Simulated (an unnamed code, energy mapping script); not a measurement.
# CrWN2: exchange couplings from total energies, part 2 of 3

Wanted: the magnetic order of CrWN2, its couplings and an estimate of its ordering temperature, by PBE+U (3.5 eV).

PBE with U = 3.5 eV on Cr d, ortho-atomic projectors; plane waves, U on orthogonalised atomic orbitals unless named otherwise, collinear spin, no spin–orbit coupling.

So far. Step 4 (Parallel start in cell A (8 atoms)): The run ends ferromagnetic.

## 5. Compensated +− start in cell A (8 atoms)

This order reverses 4 of the 6 neighbours at 2.86 Å, 4 of the 6 neighbours at 4.95 Å and 4 of the 6 neighbours at 5.58 Å, counted for an average magnetic atom.

input.yaml reads:

```yaml
crystal:
  lattice:
    - [-1.428456856, 2.474159851, 0.0]
    - [-4.285370568, -2.474159851, 0.0]
    - [1.428456856, 0.82471995, 5.329546958]
  atoms:
    - { symbol: Cr, position: [0.5, 0.332094, 0.496282], spin: 3.0 }
    - { symbol: Cr, position: [0.0, 0.832094, 0.496282], spin: -3.0 }
    - { symbol: W, position: [0.5, 0.498388, 0.995164] }
    - { symbol: W, position: [0.0, 0.998388, 0.995164] }
    - { symbol: "N", position: [0.5, 0.916951, 0.250853] }
    - { symbol: "N", position: [0.0, 0.416951, 0.250853] }
    - { symbol: "N", position: [0.5, 0.747368, 0.742104] }
    - { symbol: "N", position: [0.0, 0.247368, 0.742104] }
magnetization:
  spin_polarized: true
kpoints:
  mp_grid: { grid: [13, 8, 7] }
hamiltonian:
  xc: pbe
  hubbard:
    sites:
      - { species: Cr, l: d, u_eff: 3.5 }
      - { site: 0, l: d, u_eff: 3.5, starting_ns: [{ spin: up, occupation_matrix: cr1_major }, { spin: down, occupation_matrix: cr1_minor }] }
      - { site: 1, l: d, u_eff: 3.5, starting_ns: [{ spin: up, occupation_matrix: cr1_minor }, { spin: down, occupation_matrix: cr1_major }] }
    projectors: ortho-atomic
    occupation_matrices:
      cr1_major:
        matrix:
          - [0.972, 0.0, 0.0, 0.0, 0.0]
          - [0.0, 0.707, 0.0, 0.0, -0.179]
          - [0.0, 0.0, 0.707, -0.179, 0.0]
          - [0.0, 0.0, -0.179, 0.872, 0.0]
          - [0.0, -0.179, 0.0, 0.0, 0.872]
      cr1_minor:
        matrix:
          - [0.117, 0.0, 0.0, 0.0, 0.0]
          - [0.0, 0.146, 0.0, 0.0, 0.056]
          - [0.0, 0.0, 0.146, 0.056, 0.0]
          - [0.0, 0.0, 0.056, 0.11, 0.0]
          - [0.0, 0.056, 0.0, 0.0, 0.11]
scf:
  occupations: { method: fermi_dirac, width: 0.05 }
output:
  eigenvalues: true
  write_density: true
  write_potential: true
  elf: true
  volumetric_format: npy
```

The run is started by

```bash
dft run input.yaml --threads 4 --pin off --max-ram 8192MiB --backend cpu --events-out ev --progress --plain --runs-dir out
```

Numbers of over 12 decimals in the logs are rounded to 6 here.

The log of the run:

```text
[...]
Crystal: 8 atoms, lattice volume = 75.343 Å³
Basis set: ecut = 420 eV, 1487 PW (Γ)
Bands: 50, of which v1, the nominal top of the filled ones, is band 38 counted from 1 (37 counted from 0)
Symmetry: 2 space group operations
[...]
k-points: 203 of 728 (time reversal used)
[...]
Starting moments: Σ|m| = 6 μB on 2 of 8 sites
Starting magnetic order: antiferromagnet; a translation exchanges its spin sublattices: spin-degenerate at every k-point
[...]
SCF iter   1: F=—  HF=-29066.528652 eV  |F-HF|=—  |Δ(HF+E_count)|=         —  Δρ=1.04e-1 (↑1.04e-1 ↓1.04e-1)  dr2=6.80e1  dr2_m=1.27e0  M=0.000 μB ∫|m|=7.745 μB  β_m=1.00  ethr=3.10e-3  ⟨swp⟩=5.9  Hψ=33197  notcnv=0  defer=140
[...]
SCF iter  20: F=-29059.142407 eV  HF=-29059.142407 eV  |F-HF|=5.26e-9  |Δ(HF+E_count)|=   9.77e-8  Δρ=1.13e-6 (↑1.13e-6 ↓1.13e-6)  dr2=5.73e-9  dr2_m=2.94e-11  M=0.000 μB ∫|m|=7.244 μB  ethr=2.85e-11  ⟨swp⟩=1.0  Hψ=27888  notcnv=0
SCF 1 converged in 20 iterations: F = -29059.142407 eV  dr2 = 5.73e-9
[...]
SCF converged after 20 iterations
[...]
Magnetization: 0.0000 μB (38.0000 up, 38.0000 down)
Absolute magnetization: 7.2568 μB (∫|ρ↑−ρ↓|, with the PAW one-centre terms)
[...]
Per-site moments (μB) at R_I (Å): [(2.867202, 0.868367), (-2.867202, 0.868367), (0.018070, 0.878889), (-0.018070, 0.878889), (0.014490, 0.868367), (-0.014490, 0.868367), (0.013228, 0.868904), (-0.013228, 0.868904)]
Free energy (F): -29059.142407 eV
[...]
Internal energy: -29059.124599 eV  (E = F + TS)
E sigma→0 (E₀):  -29059.133503 eV
Entropy (-TS):   -0.017807 eV (-2.226 meV/atom)
Fermi energy:    20.824085 eV
[...]
--- Specified on-site occupations, and those of the state reported ---
  electrons in the specified blocks: 9.5180 specified, 9.5309 found
[...]
--- Band table (eV; the first three rows and the last of 406) ---
  k-point 0 ↑: bands = [... 34 lower, 17.7813, 18.2119, 19.8465, 20.3473, 20.6126, 21.9529, 21.9834, 22.2463, ... 8 higher]
  k-point 1 ↑: bands = [... 34 lower, 17.8034, 18.2013, 19.7943, 20.2474, 20.3673, 21.9530, 22.1890, 22.4842, ... 8 higher]
  k-point 2 ↑: bands = [... 34 lower, 17.9068, 18.2790, 19.6180, 19.9537, 19.9890, 22.1920, 22.2221, 22.5792, ... 8 higher]
  k-point 202 ↓: bands = [... 34 lower, 18.4185, 18.6794, 19.0436, 20.3690, 21.6623, 22.9227, 23.0766, 23.4774, ... 8 higher]
Occupation matrices written to <dir>
```

Wall time 48 s (4 threads of Arm Neoverse V1, shared host); peak memory 1.3 GiB.

Spin moment in the sphere by atom:

| atom | spin moment in the sphere (μB) |
| --- | --- |
| Cr1 | 2.87 |
| Cr2 | -2.87 |
| W3 | 0.02 |
| W4 | -0.02 |
| N5 | 0.01 |
| N6 | -0.01 |
| N7 | 0.01 |
| N8 | -0.01 |

The run ends antiferromagnetic, 174.85 meV a magnetic atom below the parallel order of its cell (energies taken at zero occupation width, not the printed F).

Spin density in the bc plane at fractional x = 0.000, with atoms of Cr and W and N within 0.2 Å of it.

Ten even steps from '0' (-4.1 e/Å³) to '9' (0.1 e/Å³), each cell a mean:
```
99999999999999
99999999999999
99999999999999
99999999999999
99999999999999
99999999999878
99999999997326
99999999985016
99999999997568
99999999998899
99999999999999
99999999999999
99999999999999
99999999999999
99999999999999
```
Columns run along b (4.9 Å), rows up along c (5.6 Å). Atoms in or near the plane, at fractional coordinates: Cr at (0.83, 0.50), W at (0.00, 0.00), N at (0.42, 0.25), N at (0.25, 0.74).

ELF in the bc plane at fractional x = 0.000, with atoms of Cr and W and N within 0.2 Å of it. It is the smooth field of the valence electrons, not physical close to the nuclei.

Ten even steps from '0' (0.05) to '9' (0.92), each cell a mean:
```
36312223563374
63467643221157
24766851000123
37713750000112
27757730000111
15887410002463
12553100016996
11110122127997
00002576316873
00026888612320
00158437720000
11268337610000
55258776311102
67424543343236
06511113565364
```
Columns run along b (4.9 Å), rows up along c (5.6 Å). Atoms in or near the plane, at fractional coordinates: Cr at (0.83, 0.50), W at (0.00, 0.00), N at (0.42, 0.25), N at (0.25, 0.74).

## 6. The same order with other settings

The input is changed once more, to see how this run answers a poor choice.

input.yaml, as its differences from that of step 5:

```diff
@@ -17,3 +17,3 @@
 kpoints:
-  mp_grid: { grid: [13, 8, 7] }
+  mp_grid: { grid: [13, 8, 7], kspacing: 0.3 }
 hamiltonian:
@@ -43,7 +43,4 @@
   occupations: { method: fermi_dirac, width: 0.05 }
+  max_iter: 60
 output:
   eigenvalues: true
-  write_density: true
-  write_potential: true
-  elf: true
-  volumetric_format: npy
```

The log of the run:

```text
Error: invalid value for `kpoints.mp_grid.kspacing`: mutually exclusive with `grid` — set one or the other
```

Run time: 0.05 s. Hardware: 4 threads; peak memory 0.082 GiB.

The input was rejected at the start.

The program's message: “Error: invalid value for `kpoints.mp_grid.kspacing`: mutually exclusive with `grid` — set one or the other”

The change that led to it: kpoints.mp_grid.kspacing = 0.3.

## 7. Order 3: parallel, cell B of 12 atoms

A new cell needs its own zero of energy.

input.yaml reads:

```yaml
crystal:
  lattice:
    - [-2.856913712, 0.0, 0.0]
    - [-1.428456856, 0.82471995, 5.329546958]
    - [-1.428456856, 7.422479553, 0.0]
  atoms:
    - { symbol: Cr, position: [0.890541333, 0.496282, 0.722635333], spin: 3.0 }
    - { symbol: Cr, position: [0.223874667, 0.496282, 0.055968667], spin: 3.0 }
    - { symbol: Cr, position: [0.557208, 0.496282, 0.389302], spin: 3.0 }
    - { symbol: W, position: [0.668816, 0.995164, 0.667204] }
    - { symbol: W, position: [0.002149333, 0.995164, 0.000537333] }
    - { symbol: W, position: [0.335482667, 0.995164, 0.333870667] }
    - { symbol: "N", position: [0.444065333, 0.250853, 0.861016333] }
    - { symbol: "N", position: [0.777398667, 0.250853, 0.194349667] }
    - { symbol: "N", position: [0.110732, 0.250853, 0.527683] }
    - { symbol: "N", position: [0.670176, 0.742104, 0.917544] }
    - { symbol: "N", position: [0.003509333, 0.742104, 0.250877333] }
    - { symbol: "N", position: [0.336842667, 0.742104, 0.584210667] }
magnetization:
  spin_polarized: true
kpoints:
  mp_grid: { grid: [13, 13, 13] }
hamiltonian:
  xc: pbe
  hubbard:
    sites:
      - { species: Cr, l: d, u_eff: 3.5 }
      - { site: 0, l: d, u_eff: 3.5, starting_ns: [{ spin: up, occupation_matrix: cr1_major }, { spin: down, occupation_matrix: cr1_minor }] }
      - { site: 1, l: d, u_eff: 3.5, starting_ns: [{ spin: up, occupation_matrix: cr1_major }, { spin: down, occupation_matrix: cr1_minor }] }
      - { site: 2, l: d, u_eff: 3.5, starting_ns: [{ spin: up, occupation_matrix: cr1_major }, { spin: down, occupation_matrix: cr1_minor }] }
    projectors: ortho-atomic
    occupation_matrices:
      cr1_major:
        matrix:
          - [0.972, 0.0, 0.0, 0.0, 0.0]
          - [0.0, 0.707, 0.0, 0.0, -0.179]
          - [0.0, 0.0, 0.707, -0.179, 0.0]
          - [0.0, 0.0, -0.179, 0.872, 0.0]
          - [0.0, -0.179, 0.0, 0.0, 0.872]
      cr1_minor:
        matrix:
          - [0.117, 0.0, 0.0, 0.0, 0.0]
          - [0.0, 0.146, 0.0, 0.0, 0.056]
          - [0.0, 0.0, 0.146, 0.056, 0.0]
          - [0.0, 0.0, 0.056, 0.11, 0.0]
          - [0.0, 0.056, 0.0, 0.0, 0.11]
scf:
  occupations: { method: fermi_dirac, width: 0.05 }
output:
  eigenvalues: true
```

The log of the run:

```text
[...]
Crystal: 12 atoms, lattice volume = 113.015 Å³
Basis set: ecut = 420 eV, 2201 PW (Γ)
Bands: 74, of which v1, the nominal top of the filled ones, is band 57 counted from 1 (56 counted from 0)
Symmetry: 6 space group operations
[...]
k-points: 595 of 2197 (time reversal used)
[...]
Starting moments: Σ|m| = 9 μB on 3 of 12 sites
[...]
k-point 1 ↑: bands = [... 53 lower, 17.3835, 17.4489, 17.9891, 18.1826, 19.1567, 19.1970, 20.0805, 20.1466, ... 13 higher]
  k-point 2 ↑: bands = [... 53 lower, 17.3599, 17.5056, 17.8863, 18.2684, 19.1624, 19.2565, 19.9895, 20.0216, ... 13 higher]
  k-point 594 ↓: bands = [... 53 lower, 22.1379, 22.9139, 22.9741, 23.3696, 23.4423, 23.6178, 23.7200, 23.8482, ... 13 higher]
Occupation matrices written to <dir>
[key lines of the parts left out:]
SCF converged after 17 iterations
Magnetization: 11.1191 μB (62.5596 up, 51.4404 down)
Free energy (F): -43588.193123 eV
Fermi energy:    20.974863 eV
```

Run time: 11 min. Hardware: 4 threads; peak memory 7.3 GiB; 42 min of CPU time.

The run ends ferromagnetic. For each magnetic atom its energy differs from the parallel run of the first cell by -0.31 meV, an error that one common reference would have brought in.

## 8. Run 4 (uncompensated ++−; cell B, 12 atoms)

Reversing part of the moments probes the couplings between the two sets.

input.yaml, as its differences from that of step 7:

```diff
@@ -8,3 +8,3 @@
     - { symbol: Cr, position: [0.223874667, 0.496282, 0.055968667], spin: 3.0 }
-    - { symbol: Cr, position: [0.557208, 0.496282, 0.389302], spin: 3.0 }
+    - { symbol: Cr, position: [0.557208, 0.496282, 0.389302], spin: -3.0 }
     - { symbol: W, position: [0.668816, 0.995164, 0.667204] }
@@ -29,3 +29,3 @@
       - { site: 1, l: d, u_eff: 3.5, starting_ns: [{ spin: up, occupation_matrix: cr1_major }, { spin: down, occupation_matrix: cr1_minor }] }
-      - { site: 2, l: d, u_eff: 3.5, starting_ns: [{ spin: up, occupation_matrix: cr1_major }, { spin: down, occupation_matrix: cr1_minor }] }
+      - { site: 2, l: d, u_eff: 3.5, starting_ns: [{ spin: up, occupation_matrix: cr1_minor }, { spin: down, occupation_matrix: cr1_major }] }
     projectors: ortho-atomic
```

The log of the run:

```text
Engine: dft, aarch64-unknown-linux-gnu
Pseudopotentials: kind: paw
Pseudopotential: Cr, paw, valence charge 14, recommended cutoff 420 eV (normal), Cr.paw
Pseudopotential: W, paw, valence charge 14, recommended cutoff 420 eV (normal), W.paw
Pseudopotential: N, paw, valence charge 5, recommended cutoff 420 eV (normal), N.paw
Functional definition: PBE
  parameter kappa = 0.804
  parameter beta = 0.066725
  exchange = pbe_x(kappa = kappa, mu = beta*pi^2/3)
  correlation = pbe_c(beta = beta)
Crystal: 12 atoms, lattice volume = 113.015 Å³
[...]
SCF iter  25: F=—  HF=-43588.583073 eV  |F-HF|=—  |Δ(HF+E_count)|=   2.25e-7  Δρ=2.40e-5 (↑1.92e-5 ↓2.40e-5)  dr2=1.24e-6  dr2_m=2.52e-7  M=3.511 μB ∫|m|=11.067 μB  β_m=0.97  ethr=7.08e-10  ⟨swp⟩=2.0  Hψ=142508  notcnv=0  defer=9167
SCF iter  26: F=—  HF=-43588.583074 eV  |F-HF|=—  |Δ(HF+E_count)|=   3.55e-7  Δρ=1.15e-5 (↑1.15e-5 ↓2.83e-6)  dr2=2.29e-7  dr2_m=3.21e-8  M=3.511 μB ∫|m|=11.067 μB  β_m=0.98  ethr=7.08e-10  ⟨swp⟩=2.0  Hψ=142747  notcnv=0  defer=9164
SCF iter  27: F=—  HF=-43588.583074 eV  |F-HF|=—  |Δ(HF+E_count)|=   7.96e-8  Δρ=5.56e-6 (↑5.46e-6 ↓5.56e-6)  dr2=1.07e-7  dr2_m=1.28e-8  M=3.511 μB ∫|m|=11.067 μB  β_m=0.99  ethr=2.01e-10  ⟨swp⟩=2.0  Hψ=142530  notcnv=0  defer=9164
```

Run time: 13 min. Hardware: 4 threads; peak memory 7.4 GiB.

The run was stopped unfinished when the time set aside for it ran out, so what it printed is not taken as a result.

## 9. Run 5 (parallel; cell C, 8 atoms)

A new cell needs its own zero of energy.

input.yaml reads:

```yaml
crystal:
  lattice:
    - [1.428456856, -2.474159851, 0.0]
    - [2.856913712, 0.0, 0.0]
    - [1.428456856, -0.824719951, 10.659093916]
  atoms:
    - { symbol: Cr, position: [0.583953, 0.583953, 0.248141], spin: 3.0 }
    - { symbol: Cr, position: [0.083953, 0.083953, 0.748141], spin: 3.0 }
    - { symbol: W, position: [0.500806, 0.500806, 0.497582] }
    - { symbol: W, position: [0.000806, 0.000806, 0.997582] }
    - { symbol: "N", position: [0.7915245, 0.7915245, 0.6254265] }
    - { symbol: "N", position: [0.2915245, 0.2915245, 0.1254265] }
    - { symbol: "N", position: [0.876316, 0.876316, 0.371052] }
    - { symbol: "N", position: [0.376316, 0.376316, 0.871052] }
magnetization:
  spin_polarized: true
kpoints:
  mp_grid: { grid: [14, 14, 14] }
hamiltonian:
  xc: pbe
  hubbard:
    sites:
      - { species: Cr, l: d, u_eff: 3.5 }
      - { site: 0, l: d, u_eff: 3.5, starting_ns: [{ spin: up, occupation_matrix: cr1_major }, { spin: down, occupation_matrix: cr1_minor }] }
      - { site: 1, l: d, u_eff: 3.5, starting_ns: [{ spin: up, occupation_matrix: cr1_major }, { spin: down, occupation_matrix: cr1_minor }] }
    projectors: ortho-atomic
    occupation_matrices:
      cr1_major:
        matrix:
          - [0.972, 0.0, 0.0, 0.0, 0.0]
          - [0.0, 0.707, 0.0, 0.0, -0.179]
          - [0.0, 0.0, 0.707, -0.179, 0.0]
          - [0.0, 0.0, -0.179, 0.872, 0.0]
          - [0.0, -0.179, 0.0, 0.0, 0.872]
      cr1_minor:
        matrix:
          - [0.117, 0.0, 0.0, 0.0, 0.0]
          - [0.0, 0.146, 0.0, 0.0, 0.056]
          - [0.0, 0.0, 0.146, 0.056, 0.0]
          - [0.0, 0.0, 0.056, 0.11, 0.0]
          - [0.0, 0.056, 0.0, 0.0, 0.11]
scf:
  occupations: { method: fermi_dirac, width: 0.05 }
output:
  eigenvalues: true
```

The log of the run:

```text
[...]
Crystal: 8 atoms, lattice volume = 75.343 Å³
Basis set: ecut = 420 eV, 1493 PW (Γ)
Bands: 50, of which v1, the nominal top of the filled ones, is band 38 counted from 1 (37 counted from 0)
Symmetry: 12 space group operations
[...]
k-points: 288 of 2744 (time reversal used)
[...]
Starting moments: Σ|m| = 6 μB on 2 of 8 sites
[...]
k-point 1 ↑: bands = [... 34 lower, 17.1916, 17.1916, 17.4917, 17.8057, 18.8095, 18.8095, 19.9006, 20.0846, ... 8 higher]
  k-point 2 ↑: bands = [... 34 lower, 17.1851, 17.1851, 17.5019, 17.7913, 18.8658, 18.8658, 19.9217, 20.0343, ... 8 higher]
  k-point 287 ↓: bands = [... 34 lower, 21.7171, 21.8477, 22.8210, 22.9019, 23.4053, 23.4412, 24.0163, 24.1659, ... 8 higher]
Occupation matrices written to <dir>
[key lines of the parts left out:]
SCF converged after 17 iterations
Magnetization: 7.4253 μB (41.7127 up, 34.2873 down)
Free energy (F): -29058.795543 eV
Fermi energy:    20.973372 eV
```

Run time: 1.9 min. Hardware: 4 threads; peak memory 1.9 GiB; 7.2 min of CPU time.

The run ends ferromagnetic. For each magnetic atom its energy differs from the parallel run of the first cell by -0.43 meV, an error that one common reference would have brought in.

## 10. Run 6 (compensated +−; cell C, 8 atoms)

This order reverses 0 of the 6 neighbours at 2.86 Å, 0 of the 6 neighbours at 4.95 Å and 6 of the 6 neighbours at 5.58 Å, counted for an average magnetic atom.

input.yaml, as its differences from that of step 9:

```diff
@@ -7,3 +7,3 @@
     - { symbol: Cr, position: [0.583953, 0.583953, 0.248141], spin: 3.0 }
-    - { symbol: Cr, position: [0.083953, 0.083953, 0.748141], spin: 3.0 }
+    - { symbol: Cr, position: [0.083953, 0.083953, 0.748141], spin: -3.0 }
     - { symbol: W, position: [0.500806, 0.500806, 0.497582] }
@@ -24,3 +24,3 @@
       - { site: 0, l: d, u_eff: 3.5, starting_ns: [{ spin: up, occupation_matrix: cr1_major }, { spin: down, occupation_matrix: cr1_minor }] }
-      - { site: 1, l: d, u_eff: 3.5, starting_ns: [{ spin: up, occupation_matrix: cr1_major }, { spin: down, occupation_matrix: cr1_minor }] }
+      - { site: 1, l: d, u_eff: 3.5, starting_ns: [{ spin: up, occupation_matrix: cr1_minor }, { spin: down, occupation_matrix: cr1_major }] }
     projectors: ortho-atomic
```

The log of the run:

```text
[...]
Crystal: 8 atoms, lattice volume = 75.343 Å³
Basis set: ecut = 420 eV, 1493 PW (Γ)
Bands: 50, of which v1, the nominal top of the filled ones, is band 38 counted from 1 (37 counted from 0)
Symmetry: 6 space group operations
[...]
k-points: 288 of 2744 (time reversal used)
[...]
Starting moments: Σ|m| = 6 μB on 2 of 8 sites
[...]
k-point 1 ↑: bands = [... 34 lower, 17.4935, 19.1357, 19.2275, 19.2275, 20.0255, 21.3202, 21.3202, 21.9742, ... 8 higher]
  k-point 2 ↑: bands = [... 34 lower, 17.5194, 19.1164, 19.2495, 19.2495, 20.0481, 21.2562, 21.2562, 22.0519, ... 8 higher]
  k-point 287 ↓: bands = [... 34 lower, 18.5221, 18.7978, 18.9745, 21.2572, 21.3821, 22.0169, 22.0988, 22.9404, ... 8 higher]
Occupation matrices written to <dir>
[key lines of the parts left out:]
SCF converged after 17 iterations
Magnetization: 0.0000 μB (38.0000 up, 38.0000 down)
Free energy (F): -29058.791934 eV
Fermi energy:    21.007521 eV
```

Elapsed: 1.9 min, on 4 threads; peak memory 1.9 GiB; 7.4 min of CPU time.

The run ends antiferromagnetic, 1.32 meV a magnetic atom above the parallel order of its cell (energies taken at zero occupation width, not the printed F).

(Continued in part 3 of 3.)

[Logs and program files are shortened in this print: banners, set-up blocks, solver, clock and traceback lines can be left out without a mark of their own.]

[Logs are printed without paths, hosts, clocks, repeated set-up lines and the standing remarks that a program may print on its own settings, such as how far it seeks lower states.]

[Hosts, paths, dates, database ids (printed as entryN), source tags and the programs' standing remarks are cut or masked in the printed files.]

[Where a cell is said to come from a database of computed structures, the database is the Materials Project.]
